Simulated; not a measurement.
**Which site? P in place of Si in amorphous Si (169 atoms)**

Aim: make P in place of Si at several sites of amorphous Si (169 atoms), relax each, and compare their energies.

Calculated with an electronic-structure code; Kohn-Sham DFT, LDA, PAW (set soft_2), plane waves.

## Step 1: The starting structure

The cell holds 169 atoms: 169 Si. Cell: a = 15.165 Å, b = 15.165 Å, c = 15.165 Å, α = 90.0°, β = 90.0°, γ = 90.0°. 169 atoms (169 Si) placed at random at 2.26 g/cm³, melted at 2500 K for 20 ps at fixed volume with the modified Tersoff potential (Kumagai, Izumi, Hara and Sakai, Comput. Mater. Sci. 39, 457 (2007)). Quenched from 2500 K to 300 K at 20 K/ps and fixed volume, held 5 ps. The starting density is a measured one.

What the set-up can't give: The quench rate of 20 K/ps far exceeds what a furnace or splat quench reaches, so expect more defects and frozen-in strain than in a real sample. The starting topology of bonds comes from the classical model, and needn't be the one that DFT or experiment would give. The Brillouin zone is sampled at Γ only, in a cell whose shortest periodic width is 15 Å.

## Step 2: Single point at the start

A single point comes first, to see the forces before anything moves.

Contents of input.yaml:

```yaml
crystal:
  lattice:
    - [15.1647, 0.0, 0.0]
    - [0.0, 15.1647, 0.0]
    - [0.0, 0.0, 15.1647]
  atoms:
    - { symbol: Si, position: [0.96138, 0.88831, 0.32436] }
    - { symbol: Si, position: [0.33305, 0.9789, 0.30183] }
    - { symbol: Si, position: [0.1684, 0.52752, 0.68744] }
    - { symbol: Si, position: [0.72457, 0.7981, 0.50002] }
    - { symbol: Si, position: [0.42802, 0.61947, 0.8501] }
    - { symbol: Si, position: [0.49275, 0.37979, 0.9342] }
    - { symbol: Si, position: [0.60462, 0.02234, 0.47352] }
    - { symbol: Si, position: [0.52825, 0.45468, 0.36311] }
    - { symbol: Si, position: [0.25767, 0.87943, 0.64212] }
    - { symbol: Si, position: [0.18579, 0.27277, 0.02843] }
    - { symbol: Si, position: [0.89571, 0.51712, 0.04961] }
    - { symbol: Si, position: [0.60873, 0.68434, 0.69558] }
    - { symbol: Si, position: [0.73208, 0.3179, 0.4452] }
    - { symbol: Si, position: [0.14451, 0.12108, 0.31771] }
    - { symbol: Si, position: [0.9374, 0.66258, 0.10091] }
    - { symbol: Si, position: [0.85828, 0.52528, 0.70427] }
    - { symbol: Si, position: [0.34243, 0.17963, 0.41096] }
    - { symbol: Si, position: [0.35735, 0.02762, 0.44414] }
    - { symbol: Si, position: [0.03013, 0.34713, 0.583] }
    - { symbol: Si, position: [0.46623, 0.71885, 0.96478] }
    - { symbol: Si, position: [0.90785, 0.47629, 0.29687] }
    - { symbol: Si, position: [0.54792, 0.98567, 0.88105] }
    - { symbol: Si, position: [0.76585, 0.40888, 0.8797] }
    - { symbol: Si, position: [0.64274, 0.58689, 0.9924] }
    - { symbol: Si, position: [0.76066, 0.51949, 0.31749] }
    - { symbol: Si, position: [0.92612, 0.4724, 0.56424] }
    - { symbol: Si, position: [0.38182, 0.24483, 0.71625] }
    - { symbol: Si, position: [0.84242, 0.68951, 0.885] }
    - { symbol: Si, position: [0.14663, 0.87525, 0.44614] }
    - { symbol: Si, position: [0.17943, 0.1755, 0.8287] }
    - { symbol: Si, position: [0.99196, 0.88963, 0.47787] }
    - { symbol: Si, position: [0.59651, 0.7245, 0.54396] }
    [... 131 atom lines left out ...]
    - { symbol: Si, position: [0.31906, 0.06837, 0.17823] }
    - { symbol: Si, position: [0.72675, 0.95651, 0.25735] }
    - { symbol: Si, position: [0.79449, 0.15841, 0.79393] }
    - { symbol: Si, position: [0.21191, 0.94321, 0.78073] }
    - { symbol: Si, position: [0.59947, 0.12857, 0.3612] }
    - { symbol: Si, position: [0.36995, 0.27006, 0.56282] }
kpoints:
  mp_grid: { grid: [1, 1, 1] }
hamiltonian:
  xc: lda
scf:
  occupations: { method: fermi_dirac, width: 0.025 }
output:
  forces: true
```

The run is started by

```
dft run input.yaml --threads 4 --pin off --max-ram 8192MiB --backend cpu --events-out ev --progress --plain --runs-dir out
```

Numbers of over 12 decimals in the logs are rounded to 6 here.

What it wrote:

```text
[...]
Pseudopotentials: kind: paw
Pseudopotential: Si, paw, valence charge 4, recommended cutoff 420 eV (normal), Si.paw
[... 3 lines on functional and potentials left out ...]
Crystal: 169 atoms, lattice volume = 3487.398 Å³
Basis set: ecut = 420 eV, 68243 PW (Γ)
Bands: 507, of which v1, the nominal top of the filled ones, is band 338 counted from 1 (337 counted from 0)
Symmetry: 1 space group operations
Space group: P1 (ITA 1), of the structure as read, at distance tolerance 1.5e-4 Å
k-points: 1
[... 4 lines on functional and potentials left out ...]
Initial density: superposition of atomic densities (neutral atoms: chi_scale 0, normalization atom), corrected by the library's trained network
Initial wavefunctions: pseudopotential atomic-orbital guess
[...]
SCF iter   1: F=—  HF=-102811.989821 eV  |F-HF|=—  |Δ(HF+E_count)|=         —  Δρ=4.84e-3  dr2=1.93e0  ethr=1.77e-3  ⟨swp⟩=6.0  Hψ=2353  notcnv=0  defer=84
preconditioner: auto → Resta (q_TF=auto, 2.076 Å⁻¹)  ε∞=5.8  [insulator: Δε(μ)=0.082 eV  Ē_g=7.457 eV  σ=0.025 eV  W_gap=0.67  n_scr=514 (ndim 8)  ℏωp=16.3 eV  f_vac=0.005  D(μ)=28.47/eV (n_scr^D=92)  ε∞_Penn≈5.8]
SCF iter   2: F=—  HF=-102811.722889 eV  |F-HF|=—  |Δ(HF+E_count)|=   2.67e-1  Δρ=2.52e-3  dr2=3.09e-1  ethr=2.85e-4  ⟨swp⟩=1.0  Hψ=584  notcnv=0  defer=128
SCF iter   3: F=—  HF=-102811.653251 eV  |F-HF|=—  |Δ(HF+E_count)|=   6.96e-2  Δρ=5.19e-4  dr2=1.89e-2  ethr=4.57e-5  ⟨swp⟩=4.0  Hψ=743  notcnv=0  defer=30
automatic band count: iteration 3 solves 392 bands in place of 507: the levels show a gap, and the empty bands left out lie too high to hold charge; the band table lists the bands solved (type scf.n_extra_bands for more)
SCF iter   4: F=—  HF=-102811.651332 eV  |F-HF|=—  |Δ(HF+E_count)|=   1.92e-3  Δρ=1.43e-4  dr2=2.70e-3  ethr=2.80e-6  ⟨swp⟩=3.0  Hψ=585  notcnv=0  defer=30
SCF iter   5: F=—  HF=-102811.651271 eV  |F-HF|=—  |Δ(HF+E_count)|=   6.12e-5  Δρ=4.22e-5  dr2=3.41e-4  ethr=3.99e-7  ⟨swp⟩=3.0  Hψ=677  notcnv=0  defer=30
SCF iter   6: F=—  HF=-102811.651300 eV  |F-HF|=—  |Δ(HF+E_count)|=   2.95e-5  Δρ=1.45e-5  dr2=3.19e-5  ethr=5.04e-8  ⟨swp⟩=2.0  Hψ=370  notcnv=0  defer=30
SCF iter   7: F=—  HF=-102811.652877 eV  |F-HF|=—  |Δ(HF+E_count)|=   1.58e-3  Δρ=5.42e-6  dr2=6.16e-6  ethr=4.72e-9  ⟨swp⟩=2.0  Hψ=699  notcnv=0  defer=30
SCF iter   8: F=—  HF=-102811.652878 eV  |F-HF|=—  |Δ(HF+E_count)|=   4.90e-7  Δρ=1.92e-6  dr2=8.53e-7  ethr=9.11e-10  ⟨swp⟩=3.0  Hψ=675  notcnv=0  defer=30
SCF iter   9: F=-102811.652878 eV  HF=-102811.652878 eV  |F-HF|=3.16e-8  |Δ(HF+E_count)|=   6.65e-8  Δρ=6.72e-7  dr2=8.42e-8  ethr=1.48e-11  ⟨swp⟩=3.0  Hψ=1452  notcnv=0
SCF 1 converged in 9 iterations: F = -102811.652878 eV  dr2 = 8.42e-8
[...]
SCF converged after 9 iterations
Free energy (F): -102811.652878 eV
Harris-Foulkes:  -102811.652878 eV  (|F-HF|=3.16e-8)
Internal energy: -102811.567976 eV  (E = F + TS)
E sigma→0 (E₀):  -102811.610427 eV
Entropy (-TS):   -0.084902 eV (-0.502 meV/atom)
Fermi energy:    5.892998 eV
--- Per-component energies (eV) ---
[...]
Σ components = -102811.652878   (vs F -102811.652878, Δ=0.00e0)
--- Forces (eV/Å), atoms counted from 1 ---
  atom   1  Si    -0.54750275    -0.70300028    -0.02178381
  atom   2  Si     0.30665426    -0.76574567    -0.15275568
  atom   3  Si    -0.19084557    -0.49750780    -0.99084788
  atom   4  Si    -0.07347484     0.12255513    -0.05358018
[...]
atom 169  Si    -0.04488481     0.19066804    -0.72212046
  max |Σ_I F_I| component: 1.78e-4 eV/Å
```

Run time: 42 s. Hardware: 4 threads of Arm Neoverse V2, shared host; peak memory 4 GiB; 2.7 min of CPU time.

The r.m.s. force at the start is 0.44 eV/Å.

## Step 3: Relaxation

With the cell held, the atoms are moved downhill towards a nearby minimum.

Contents of input.yaml:

```yaml
crystal:
  lattice:
    - [15.1647, 0.0, 0.0]
    - [0.0, 15.1647, 0.0]
    - [0.0, 0.0, 15.1647]
  atoms:
    [... the 169 atom lines of step 2 ...]
kpoints:
  mp_grid: { grid: [1, 1, 1] }
hamiltonian:
  xc: lda
scf:
  occupations: { method: fermi_dirac, width: 0.025 }
output:
  forces: true
relax:
  f_tol: 0.05
  max_steps: 120
```

What it wrote:

```text
[...]
Crystal: 169 atoms, lattice volume = 3487.398 Å³
Basis set: ecut = 420 eV, 68243 PW (Γ)
Bands: 507, of which v1, the nominal top of the filled ones, is band 338 counted from 1 (337 counted from 0)
Symmetry: 1 space group operations
[...]
k-points: 1
[...]
SCF iter   1: F=—  HF=-102811.989820 eV  |F-HF|=—  |Δ(HF+E_count)|=         —  Δρ=4.84e-3  dr2=1.93e0  ethr=1.77e-3  ⟨swp⟩=6.0  Hψ=2353  notcnv=0  defer=84
[...]
SCF iter   5: F=—  HF=-102811.652869 eV  |F-HF|=—  |Δ(HF+E_count)|=   1.19e-4  Δρ=4.23e-5  dr2=3.25e-4  ethr=4.30e-7  ⟨swp⟩=1.0  Hψ=507  notcnv=0  defer=145
SCF iter   6: F=-102811.652856 eV  HF=-102811.652875 eV  |F-HF|=1.91e-5  |Δ(HF+E_count)|=   5.28e-6  Δρ=1.52e-5  dr2=3.65e-5  ethr=9.25e-9  ⟨swp⟩=3.0  Hψ=1519  notcnv=0
SCF 1 converged in 6 iterations: F = -102811.652856 eV  dr2 = 3.65e-5
[...]
relax step   1: F+E_penalty+E_count = -102811.65285555 eV  Δ(F+E_penalty+E_count) = +0.000e0 eV  max|allowed force component| = 1.523e0 eV/Å  Δτ_max = 0.0000 Å  (6 SCF iters, dr2 threshold 6.25e-5 eV, accepted)
[...]
relax step   2: F+E_penalty+E_count = -102816.95295148 eV  Δ(F+E_penalty+E_count) = -5.300e0 eV  max|allowed force component| = 7.000e-1 eV/Å  Δτ_max = 0.1933 Å  (6 SCF iters, dr2 threshold 1.00e-4 eV, accepted)
[...]
relax step   3: F+E_penalty+E_count = -102818.27722011 eV  Δ(F+E_penalty+E_count) = -1.324e0 eV  max|allowed force component| = 4.684e-1 eV/Å  Δτ_max = 0.1948 Å  (7 SCF iters, dr2 threshold 3.06e-5 eV, accepted)
relax step   4: F+E_penalty+E_count = -102818.71621845 eV  Δ(F+E_penalty+E_count) = -4.390e-1 eV  max|allowed force component| = 2.808e-1 eV/Å  Δτ_max = 0.2000 Å  (7 SCF iters, dr2 threshold 4.64e-5 eV, accepted)
relax step   5: F+E_penalty+E_count = -102818.97353793 eV  Δ(F+E_penalty+E_count) = -2.573e-1 eV  max|allowed force component| = 3.675e-1 eV/Å  Δτ_max = 0.1951 Å  (7 SCF iters, dr2 threshold 2.83e-5 eV, accepted)
relax step   6: F+E_penalty+E_count = -102819.12400043 eV  Δ(F+E_penalty+E_count) = -1.505e-1 eV  max|allowed force component| = 1.808e-1 eV/Å  Δτ_max = 0.2000 Å  (7 SCF iters, dr2 threshold 4.85e-5 eV, accepted)
relax step   7: F+E_penalty+E_count = -102819.17491753 eV  Δ(F+E_penalty+E_count) = -5.092e-2 eV  max|allowed force component| = 1.711e-1 eV/Å  Δτ_max = 0.1394 Å  (7 SCF iters, dr2 threshold 7.92e-6 eV, accepted)
relax step   8: F+E_penalty+E_count = -102819.21000751 eV  Δ(F+E_penalty+E_count) = -3.509e-2 eV  max|allowed force component| = 1.117e-1 eV/Å  Δτ_max = 0.0545 Å  (7 SCF iters, dr2 threshold 7.09e-6 eV, accepted)
relax step   9: F+E_penalty+E_count = -102819.22905087 eV  Δ(F+E_penalty+E_count) = -1.904e-2 eV  max|allowed force component| = 5.238e-2 eV/Å  Δτ_max = 0.0719 Å  (7 SCF iters, dr2 threshold 5.32e-6 eV, accepted)
[...]
relax step  10: F+E_penalty+E_count = -102819.23611509 eV  Δ(F+E_penalty+E_count) = -7.064e-3 eV  max|allowed force component| = 3.219e-2 eV/Å  Δτ_max = 0.0269 Å  (8 SCF iters, accepted)
SCF converged after 8 iterations
Free energy (F): -102819.236115 eV
[...]
Internal energy: -102819.161911 eV  (E = F + TS)
E sigma→0 (E₀):  -102819.199013 eV
Entropy (-TS):   -0.074204 eV (-0.439 meV/atom)
Fermi energy:    5.870011 eV
[...]
Σ components = -102819.236115   (vs F -102819.236115, Δ=0.00e0)
--- Forces (eV/Å), atoms counted from 1 ---
  atom   1  Si    -0.01674759    -0.00705170    -0.00205882
  atom   2  Si    -0.00243096     0.00675041     0.00390786
  atom   3  Si     0.00275379     0.00037872    -0.00714834
  atom   4  Si    -0.00034208     0.00124570    -0.00449057
[...]
atom 169  Si     0.00953003     0.00807307     0.00709714
  max |Σ_I F_I| component: 1.58e-4 eV/Å
--- Relaxed structure (10 steps of the walk, 10 accepted, 0 SCFs on fresh bases) ---
  F+E_penalty+E_count = -102819.23611509 eV   max|allowed force component| = 3.219e-2 eV/Å
  atoms:
    - { symbol: Si, position: [0.946991, 0.871422, 0.326420] }
    - { symbol: Si, position: [0.326301, 0.972648, 0.298660] }
    - { symbol: Si, position: [0.157538, 0.508673, 0.680733] }
    - { symbol: Si, position: [0.719825, 0.796672, 0.489737] }
[...]
- { symbol: Si, position: [0.368844, 0.271877, 0.557143] }
```

It took 5.8 min on 4 threads; peak memory 3.9 GiB.

The relaxation converged after 10 steps, 7.58 eV below its start, with a largest force component of 0.032 eV/Å.

(Continued in part 2 of 3.)

[Logs are printed without paths, hosts, clocks, repeated set-up lines and the standing remarks that a program may print on its own settings, such as how far it seeks lower states.]

[Hosts, paths, dates, database ids (printed as entryN), source tags and the programs' standing remarks are cut or masked in the printed files.]
